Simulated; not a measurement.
## Magnetic state of EuZn2P2 from several starts: cost of one run

PBEsol with U = 4.8 eV on Eu f; plane-wave spin-polarised DFT, collinear, default PAW files, self-consistent single point. The cell holds 10 atoms.

This order needs a doubled cell of 10 atoms.

input.yaml

```yaml
crystal:
  lattice:
    - [4.0641881185, 0.0, 0.0]
    - [-4.0641881186, 7.0393803128, 0.0]
    - [0.0, 0.0, 6.91072704]
  atoms:
    - { symbol: Eu, position: [0.0, 0.0, 0.0], spin: 7.0 }
    - { symbol: Eu, position: [0.0, 0.5, 0.0], spin: -7.0 }
    - { symbol: Zn, position: [0.66666667, 0.166666665, 0.36594143] }
    - { symbol: Zn, position: [0.66666667, 0.666666665, 0.36594143] }
    - { symbol: Zn, position: [0.33333333, 0.333333335, 0.63405857] }
    - { symbol: Zn, position: [0.33333333, 0.833333335, 0.63405857] }
    - { symbol: P, position: [0.66666667, 0.166666665, 0.72976618] }
    - { symbol: P, position: [0.66666667, 0.666666665, 0.72976618] }
    - { symbol: P, position: [0.33333333, 0.333333335, 0.27023382] }
    - { symbol: P, position: [0.33333333, 0.833333335, 0.27023382] }
magnetization:
  spin_polarized: true
kpoints:
  mp_grid: { grid: [10, 5, 6] }
hamiltonian:
  xc: pbesol
  hubbard:
    sites: [{ species: Eu, l: f, u_eff: 4.8 }]
    projectors: ortho-atomic
scf:
  occupations: { method: fermi_dirac, width: 0.05 }
checkpoint:
  write: ground.run
  compress: false
  write_wavefunctions: false
  write_every: 100000
```

Run with:

```console
dft run input.yaml --threads 4 --pin off --max-ram 8192MiB --backend cpu --events-out ev --progress --plain --runs-dir out
```

The cutoff in use is 420 eV. For reference, a run of the same kind (5 atoms, 72 k-points, 39 bands, 1,955 plane waves and two spins; 17 SCF cycles) took 26 s and 0.78 GiB on the same hardware.

What time and memory should one allow on 4 threads of Arm Neoverse V1, shared host?

A cutoff of 420 eV is a sphere of radius 10.5 Å⁻¹, so a cell of 198 Å³ holds about V·G³/6π² = 3,864 plane waves. Symmetry cuts the 10×5×6 mesh from 300 to 96 points. The run has 96 k-points, 73 bands, 3,889 plane waves and two spins. Taking the work of a cycle as k-points × spins × bands × plane waves, that is 5 times the reference, or 2.1 min at the reference's 17 cycles. The run needed 15 SCF cycles, which makes it about 1.9 min. One copy of the wavefunctions takes 0.81 GiB at 16 bytes a coefficient, against 0.16 GiB in the reference; grids, projectors and work arrays come on top. Measured: about 3.1 min, with a peak of 2.3 GiB. The run took longer than the estimate, which leaves out the steps that grow as the square of the band count.

[Logs and program files are shortened in this print: banners, set-up blocks, solver, clock and traceback lines can be left out without a mark of their own.]

[Logs are printed without paths, hosts, clocks, repeated set-up lines and the standing remarks that a program may print on its own settings, such as how far it seeks lower states.]

[Hosts, paths, dates, database ids (printed as entryN), source tags and the programs' standing remarks are cut or masked in the printed files.]

[Where a cell is said to come from a database of computed structures, the database is the Materials Project.]
